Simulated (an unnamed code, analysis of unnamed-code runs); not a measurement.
# The substitutional impurity As_F in NaF (Fm-3m) at charge −2, part 2 of 2

Aim: the structure, spin and electronic states of As_F in NaF (Fm-3m) with charge −2. The model is a cell of 54 host atoms with 1 F taken out and 1 As put in.

unnamed code; plane-wave PAW DFT, PBEsol; relaxation and single points of a defect supercell at fixed charge in a uniform background.

So far: Set-up; Relaxing the atoms, PBEsol.

**3. Levels and charges at this geometry**

Level of this step: plane-wave PAW DFT, PBEsol; single point of a charged defect supercell on the structure relaxed with PBEsol; PAW set soft_1 (unnamed code).

This run also reports how far each state near the gap is spread, and the spin density at the nuclei.

qm2_M2.point/input.yaml

```yaml
crystal:
  checkpoint: "../qm2_M2.relax_smeared.run"
  host: checkpoint
total_charge: -2
basis:
  ecutwfc: 420
  xc_grid: 2
hamiltonian:
  xc: pbesol
  pseudopotentials: { kind: paw, paw: { folder: soft_1 }, xc_functional: pbe }
kpoints:
  mp_grid: { grid: [1, 1, 1] }
magnetization:
  spin_polarized: true
  initial_magnetization: 2
  spin_locking: { lock_magnetization: hard }
scf:
  occupations: { method: fermi_dirac, width: 0.01 }
  max_iter: 60
output:
  forces: true
  eigenvalues: true
  charged_corrections:
    epsilon: 1.89
    static_epsilon: 5.29
    defect_position: [0.5, 0.5, 0.5]
  eigenstates: { localisation: true }
  populations: true
  efg: {}
  band_densities: [{ bands: [v1, v1] }, { bands: [c1, c1] }]
  write_density: true
  write_potential: true
  volumetric_format: npy
  elf: true
checkpoint:
  read: "../qm2_M2.relax_smeared.run"
  write: "../qm2_M2.point.run"
  compress: false
  write_wavefunctions: false
  write_every: 100000
```

Run with:

```sh
$ dft run input.yaml --threads 4 --pin off --max-ram 7536MiB --backend cpu --events-out ev --progress --plain --runs-dir out
```

Numbers of over 12 decimals in the logs are rounded to 6 here.

Output:

```text
[...]
crystal.checkpoint: the structure is that of <dir>, a `relax` run, at its step 7: its result, under pbesol at a charge of -2 e; 54 atoms read, 0 with a starting moment; crystal.structure_sha256 for this input is
[...]
Crystal: 54 atoms, lattice volume = 669.009 Å³
Basis set: ecut = 420 eV, 13107 PW (Γ), exchange–correlation on 144×144×144 points (8 copies of the dense FFT grid, shifted against one another)
Bands: 276, of which v1, the nominal top of the filled ones, is band 221 counted from 1 (220 counted from 0)
Symmetry: 1 space group operations
[...]
k-points: 1
[...]
Stability of the state it starts from, as read at its close in the collinear treatment: not read negative (Ritz values of 1 − χ₀K, real part plus size of imaginary part, from 0.59 to 1.2, by its mixing steps under no symmetry); [...]
Starting moments: Σ|m| = 2 μB on 54 of 54 sites; this step starts from the density that it was given
[...]
SCF iter   1: F=—  HF=-65523.564713 eV  |F-HF|=—  |Δ(HF+E_count)|=         —  Δρ=5.43e-7 (↑4.33e-7 ↓5.43e-7)  dr2=3.16e-9  dr2_m=4.45e-10  M=2.000 μB ∫|m|=2.075 μB  β_m=0.30  ethr=2.26e-12  ⟨swp⟩=5.0  Hψ=1372  notcnv=0
[...]
SCF iter   2: F=-65523.564713 eV  HF=-65523.564713 eV  |F-HF|=4.87e-10  |Δ(HF+E_count)|=  3.64e-10  Δρ=4.47e-7 (↑2.81e-7 ↓4.47e-7)  dr2=1.97e-9  dr2_m=3.63e-10  M=2.000 μB ∫|m|=2.075 μB  ethr=1.00e-12  ⟨swp⟩=6.0  Hψ=2447  notcnv=0
SCF 1 converged in 2 iterations: F = -65523.564713 eV  dr2 = 1.97e-9
[...]
SCF converged after 2 iterations
[...]
Magnetization: 2.0000 μB (222.0000 up, 220.0000 down)
Absolute magnetization: 2.0794 μB (∫|ρ↑−ρ↓|, with the PAW one-centre terms)
[...]
Per-site moments (μB) at R_I (Å): [(0.00502045, 0.919161), (0.00169423, 0.950534), (0.00516853, 0.911783), [... 51 left out ...]
Free energy (F): -65523.564713 eV
[...]
Internal energy: -65523.564713 eV  (E = F + TS)
E sigma→0 (E₀):  -65523.564713 eV
Entropy (-TS):   -0.000000 eV (-0.000 meV/atom)
Fermi energy:    6.769504 (↑ 8.645169, ↓ 6.111969) eV
[...]
--- Forces (eV/Å), atoms counted from 1 ---
  atom   1  Na     0.00004367     0.00029612     0.00112807
  atom   2  F      0.00145367     0.00035551     0.00374609
  [... 9 atoms left out ...]
  atom  12  F     -0.00151136    -0.00110772    -0.00358943
  [... 13 atoms left out ...]
  atom  26  F     -0.00479572    -0.00274840    -0.00140354
  [... 1 atom left out ...]
  atom  28  As    -0.00076365     0.00059676    -0.00161967
  atom  29  Na     0.00103912    -0.00400313    -0.00153875
  atom  30  F      0.00527924     0.00524154     0.00169161
  [... 2 atoms left out ...]
  atom  33  Na    -0.00052619    -0.00077467     0.00385884
  [... 1 atom left out ...]
  atom  35  Na     0.00240565     0.00297571     0.00342597
  [... 9 atoms left out ...]
  atom  45  Na    -0.00093041    -0.00571891    -0.00405672
  [... 1 atom left out ...]
  atom  47  Na    -0.00068021     0.00247318     0.00425668
  [... 3 atoms left out ...]
  atom  51  Na     0.00086308     0.00575967    -0.00024296
  [... 3 atoms left out ...]
  max |Σ_I F_I| component: 3.50e-5 eV/Å
--- PAW observables at the nuclei: V_zz in 10²¹ V/m², potentials from the cell's mean, atoms counted from 1 ---
  [... 22 lines on atoms farther from the defect left out ...]
  atom  12  F  V_zz =    -1.480142   η = 0.5049   by run symmetry: allowed
            electrostatic potential = -735.341018 V   contact ρ = 3115.902587 e/Å³   contact ρ_s (e/Å³): all electrons +0.624099, valence +0.662930
  [... 26 lines on atoms farther from the defect left out ...]
  atom  26  F  V_zz =    -1.431967   η = 0.5291   by run symmetry: allowed
[...]
atom  28  As V_zz =   +49.506149   η = 0.0007   by run symmetry: allowed
[...]
atom  29  Na V_zz =    -1.976827   η = 0.1150   by run symmetry: allowed
[...]
atom  30  F  V_zz =    -1.430134   η = 0.5304   by run symmetry: allowed
[...]
atom  33  Na V_zz =    -1.953863   η = 0.1155   by run symmetry: allowed
[...]
atom  35  Na V_zz =    -1.943617   η = 0.1139   by run symmetry: allowed
[...]
atom  45  Na V_zz =    -1.948651   η = 0.1139   by run symmetry: allowed
[...]
atom  47  Na V_zz =    -1.944633   η = 0.1129   by run symmetry: allowed
[...]
atom  51  Na V_zz =    -1.985020   η = 0.1140   by run symmetry: allowed
[...]
--- Charged-cell corrections in eV (Makov–Payne, q = -2.000 e, ε = 1.890 of the electrons, 5.290 with the ions) ---
[...]
E_corr1          = +5.032097  (monopole, q²α_M/2εL)
  F Makov-Payne    = n/a  (the rows are of the electrons' constant alone; dft place-levels tells what screens the charge)
[...]
--- Band table (eV) ---
[...]
--- Löwdin populations: 54 sites ---
  site symbol       q [e]    m [muB]
     0     Na      8.2521     0.0360
     1      F      7.7489     0.0060
  [... 9 atoms left out ...]
    11      F      7.7475     0.0151
  [... 13 atoms left out ...]
    25      F      7.7473     0.0156
  [... 1 atom left out ...]
    27     As     16.2078     0.9038
    28     Na      8.2913     0.0252
    29      F      7.7473     0.0156
  [... 2 atoms left out ...]
    32     Na      8.2904     0.0258
  [... 1 atom left out ...]
    34     Na      8.2902     0.0259
  [... 9 atoms left out ...]
    44     Na      8.2903     0.0259
  [... 1 atom left out ...]
    46     Na      8.2903     0.0259
  [... 3 atoms left out ...]
    50     Na      8.2913     0.0252
  [... 3 atoms left out ...]
  spilling = 0.002911 (of n_electrons = 442.000000)
--- Band densities, each state counted as filled ---
  window                                       electrons  max residual (eV)  cut levels
  bands: [v1, v1]                    1.000000 + 1.000000             1.3e-5           0
  bands: [c1, c1]                    1.000000 + 1.000000             4.4e-6           0
```

Run time: 14 s. Hardware: 4 threads of Arm Neoverse V1, shared host; peak memory 1.3 GiB; 52 s of CPU time.

States next to the filling edge at the first k-point, on the run's own zero (eigenstates.tsv). The participation number counts the atoms that a state is spread over, of 54; bands count from 0.

| spin | band | energy (eV) | occupation | participation | largest share on | share |
| --- | --- | --- | --- | --- | --- | --- |
| down | 214 | 1.065 | 1.00 | 11.6 | F32 | 0.14 |
| down | 215 | 1.117 | 1.00 | 10.7 | F16 | 0.17 |
| down | 216 | 1.118 | 1.00 | 11.1 | F46 | 0.14 |
| down | 217 | 1.172 | 1.00 | 6.9 | F46 | 0.16 |
| down | 218 | 5.963 | 1.00 | 2.8 | As28 | 0.58 |
| down | 219 | 5.966 | 1.00 | 2.8 | As28 | 0.58 |
| down | 220 | 6.252 | 0.00 | 2.7 | As28 | 0.59 |
| down | 221 | 7.417 | 0.00 | 52.9 | Na13 | 0.02 |
| down | 222 | 10.131 | 0.00 | 41.4 | F26 | 0.04 |
| down | 223 | 10.132 | 0.00 | 41.5 | F24 | 0.04 |
| down | 224 | 10.183 | 0.00 | 45.2 | F4 | 0.05 |
| up | 216 | 1.108 | 1.00 | 11.3 | F46 | 0.14 |
| up | 217 | 1.169 | 1.00 | 6.9 | F46 | 0.16 |
| up | 218 | 5.011 | 1.00 | 2.6 | As28 | 0.61 |
| up | 219 | 5.708 | 1.00 | 2.7 | As28 | 0.59 |
| up | 220 | 5.711 | 1.00 | 2.7 | As28 | 0.59 |
| up | 221 | 7.287 | 1.00 | 52.9 | Na13 | 0.02 |
| up | 222 | 10.012 | 0.00 | 40.9 | F26 | 0.04 |
| up | 223 | 10.014 | 0.00 | 41.7 | F32 | 0.04 |
| up | 224 | 10.020 | 0.00 | 46.1 | F4 | 0.04 |
| up | 225 | 10.061 | 0.00 | 30.6 | F8 | 0.05 |
| up | 226 | 10.148 | 0.00 | 41.8 | F4 | 0.04 |

Under PBEsol at the zone centre alone, the highest filled state is spin up, spread over 53 of 54 atoms, and the lowest empty one, 1.03 eV below it, is spin down, spread over 3 of 54 atoms.

Valence electrons by atom (Löwdin), nearest atoms first, with the excess over far atoms of the same element, which can also hold differences between inequivalent host sites (the log counts sites from 0):

| atom | distance from the centre (Å) | electrons | excess |
| --- | --- | --- | --- |
| As28 | 0.01 | 16.208 | - |
| Na29 | 2.55 | 8.291 | 0.040 |
| Na33 | 2.56 | 8.290 | 0.039 |
| Na35 | 2.56 | 8.290 | 0.039 |
| Na45 | 2.56 | 8.290 | 0.039 |
| Na47 | 2.56 | 8.290 | 0.039 |
| Na51 | 2.56 | 8.291 | 0.040 |
| F26 | 3.37 | 7.747 | -0.003 |

The largest moments in the atoms' spheres: As28 0.39, F30 0.01, F26 0.01, F44 0.01, F32 0.01, F12 0.01 μB.

Isotropic hyperfine couplings from the contact spin densities (Fermi contact term with core polarisation, no dipolar part), the largest:

| atom | isotope | distance from the centre (Å) | contact spin density (e/Å³) | A (MHz) |
| --- | --- | --- | --- | --- |
| F50 | 19F | 4.72 | 0.688 | 214.4 |
| F6 | 19F | 4.71 | 0.688 | 214.4 |
| F42 | 19F | 4.71 | 0.687 | 214.2 |
| F38 | 19F | 4.71 | 0.687 | 214.2 |
| F14 | 19F | 4.71 | 0.687 | 214.1 |
| F18 | 19F | 4.71 | 0.687 | 214.1 |
| F20 | 19F | 5.66 | 0.649 | 202.2 |
| F2 | 19F | 5.66 | 0.649 | 202.2 |
| F48 | 19F | 5.66 | 0.649 | 202.2 |
| F54 | 19F | 5.66 | 0.649 | 202.2 |

Spin density in the ac plane at fractional y = 0.500, through the centre, with atoms of F and As within 0.45 Å of it.

Ten even steps from '0' (-0.03 e/Å³) to '9' (0.19 e/Å³), each cell a mean:
```
1111111111111111111111111111
1111111111111111111111111111
1112111111111121111111111111
1111221111111231111111111111
1111131111111131111111111111
1111111111111111111111111111
1111111112222111111111111111
1111111112344321111111111111
1111111112467642111111111111
1111111112379973211111111111
1111111111235453211111111111
1111111111111001111111111111
1111111111112212211111111111
1111111111112588742111111111
1111111111112479863211111111
1111111111111235553211111111
1111111111111122332211111111
1111111111111111122111111111
1111111111111111111111111111
1111111111111231111111231111
1111111111111231111111122111
1111111111111111111111111111
1111111111111111111111111111
1111111111111111111111111111
```
Columns run along a (9.8 Å), rows up along c (9.8 Å). Atoms in or near the plane, at fractional coordinates: F at (0.17, 0.17), F at (0.15, 0.50), F at (0.16, 0.84), F at (0.50, 0.16), As at (0.50, 0.50), F at (0.50, 0.84), F at (0.84, 0.16), F at (0.85, 0.50), F at (0.83, 0.83).

ELF in the ac plane at fractional y = 0.500, through the centre, with atoms of F and As within 0.45 Å of it. It is the smooth field of the valence electrons, not physical close to the nuclei.

Ten even steps from '0' (0.01) to '9' (0.81), each cell a mean:
```
0244300000145410000023310000
1689862000379984100168874100
1699897200389999510279999510
0489689610169869840059868950
0159999830027989961027988972
0014898620002589861002699973
0000244210111124430000136651
0000000002455310000000000110
0233100026777775200013320000
2688730048987688740037886200
2799984028985248983038999720
0598698316995114897117977971
0279889612898412799413898994
0027999620389855789720389985
0001466410036887788620025663
0000011100001356775210000110
0133200000011112332001110000
0478852000267641000025763100
0599997200389997300158998510
0389789710279879720048978951
0159989840048979951026987983
0015899850014899961002699984
0000356630000267751000147863
0000001100000001210000001210
```
Columns run along a (9.8 Å), rows up along c (9.8 Å). Atoms in or near the plane, at fractional coordinates: F at (0.17, 0.17), F at (0.15, 0.50), F at (0.16, 0.84), F at (0.50, 0.16), As at (0.50, 0.50), F at (0.50, 0.84), F at (0.84, 0.16), F at (0.85, 0.50), F at (0.83, 0.83).

Valence density in the ac plane at fractional y = 0.500, through the centre, with atoms of F and As within 0.45 Å of it. It is the smooth field of the valence electrons, not physical close to the nuclei.

Ten steps, logarithmic in the rise over the least value, from '0' (0 e/Å³) to '9' (32 e/Å³), each cell a mean:
```
0000000000000000000000000000
0123210000012320000012220000
0136642000024663100013553100
0036774100014776200013676310
0013664200002465310001466410
0001232100000133210000134310
0000000000000000000000001100
0000000000000000000000000000
0000000000011100000000000000
0122100000112211000001221000
0145531000125763100002454200
0147763000125997310002577520
0025764100013697421000367630
0001343100001244311000024321
0000011000000111110000001110
0000000000000000000000000000
0000000000000000000000000000
0012210000011110000001110000
0025542000023542000012443100
0025774100014775200002576310
0013675200003676310001477520
0001243200001244310000135420
0000011100000011100000001110
0000000000000000000000000000
```
Columns run along a (9.8 Å), rows up along c (9.8 Å). Atoms in or near the plane, at fractional coordinates: F at (0.17, 0.17), F at (0.15, 0.50), F at (0.16, 0.84), F at (0.50, 0.16), As at (0.50, 0.50), F at (0.50, 0.84), F at (0.84, 0.16), F at (0.85, 0.50), F at (0.83, 0.83).

From the caveats of place-levels on the PBEsol run of this state at the zone centre alone, each cut to its opening words:

- charge −2 (2 μB): it parts from the run at its places by a charge that spreads by about 2 Å along one vector (1.4 Å or more is wide), by its potential at epsilon 1.89, taken for [...]
- charge −2 (2 μB): its only k-point is the zone centre, where a defect's energies can be off by tenths of an eV or more
- charge −2 (2 μB): its alignment with the host at atomic sites is doubtful: the cell is too small to show whether the defect's potential has decayed: take a larger one
- charge −2 (2 μB): its moments are held at its close (magnetization.spin_locking), by a field of 0.517 eV a Bohr magneton, and its energy and levels are of the state that this [...]

**4. What came out**

| Quantity | Value |
| --- | --- |
| charge | −2 |
| total moment | 2.00 μB, locked in the input |
| energy over the lowest state of this charge, uncorrected | 0.86 eV |
| energy gained in the first finished relaxation of this state as set up | 2.29 eV, from the randomly displaced start |
| largest displacement from the ideal sites | 0.25 Å |
| neighbours of As28 | Na 2.56, Na 2.56, Na 2.56, Na 2.56, Na 2.56, Na 2.56 Å |
| move of As28 off its site | 0.00 Å |
| highest filled state at the first k-point | spin up, spread over 53 of 54 atoms |
| lowest empty state at the first k-point | 1.03 eV below it, spin down, spread over 3 of 54 atoms |

At charge −2 the cell relaxes by 2.29 eV from its start (a figure that depends in part on that start) in its first finished relaxation; after the last one (PBEsol) atoms stand up to 0.25 Å from the ideal sites; at the first k-point the highest filled state is spread over 53 of 54 atoms and the lowest empty one lies 1.03 eV below it. place-levels (PBEsol) holds charge −2 at 0 μB (lowest) and 2 μB (0.59 eV over the lowest). Another run of this charge, with another spin or start, lies 0.86 eV lower under PBEsol at the zone centre alone, so this is not the ground state. The energy fell by 2.291 eV from the randomly displaced start; against the sites as typed, Na33 ends farthest off, by 0.25 Å, once the mean shift is taken out. What this leaves open: sampling at the zone centre alone can move energies of charged and open-shell states by tenths of an eV or more in cells of this size; PBEsol makes the gap too small and tends to spread out bound carriers.

[Logs are printed without paths, hosts, clocks, repeated set-up lines and the standing remarks that a program may print on its own settings, such as how far it seeks lower states.]

[Hosts, paths, dates, database ids (printed as entryN), source tags and the programs' standing remarks are cut or masked in the printed files.]

[A defect's name tells the site on which it was built; relaxed atoms can leave that site.]

[For some hosts the program warned that the k-mesh of the response run may be too coarse for force constants and the static dielectric constant; such warnings are not shown here.]
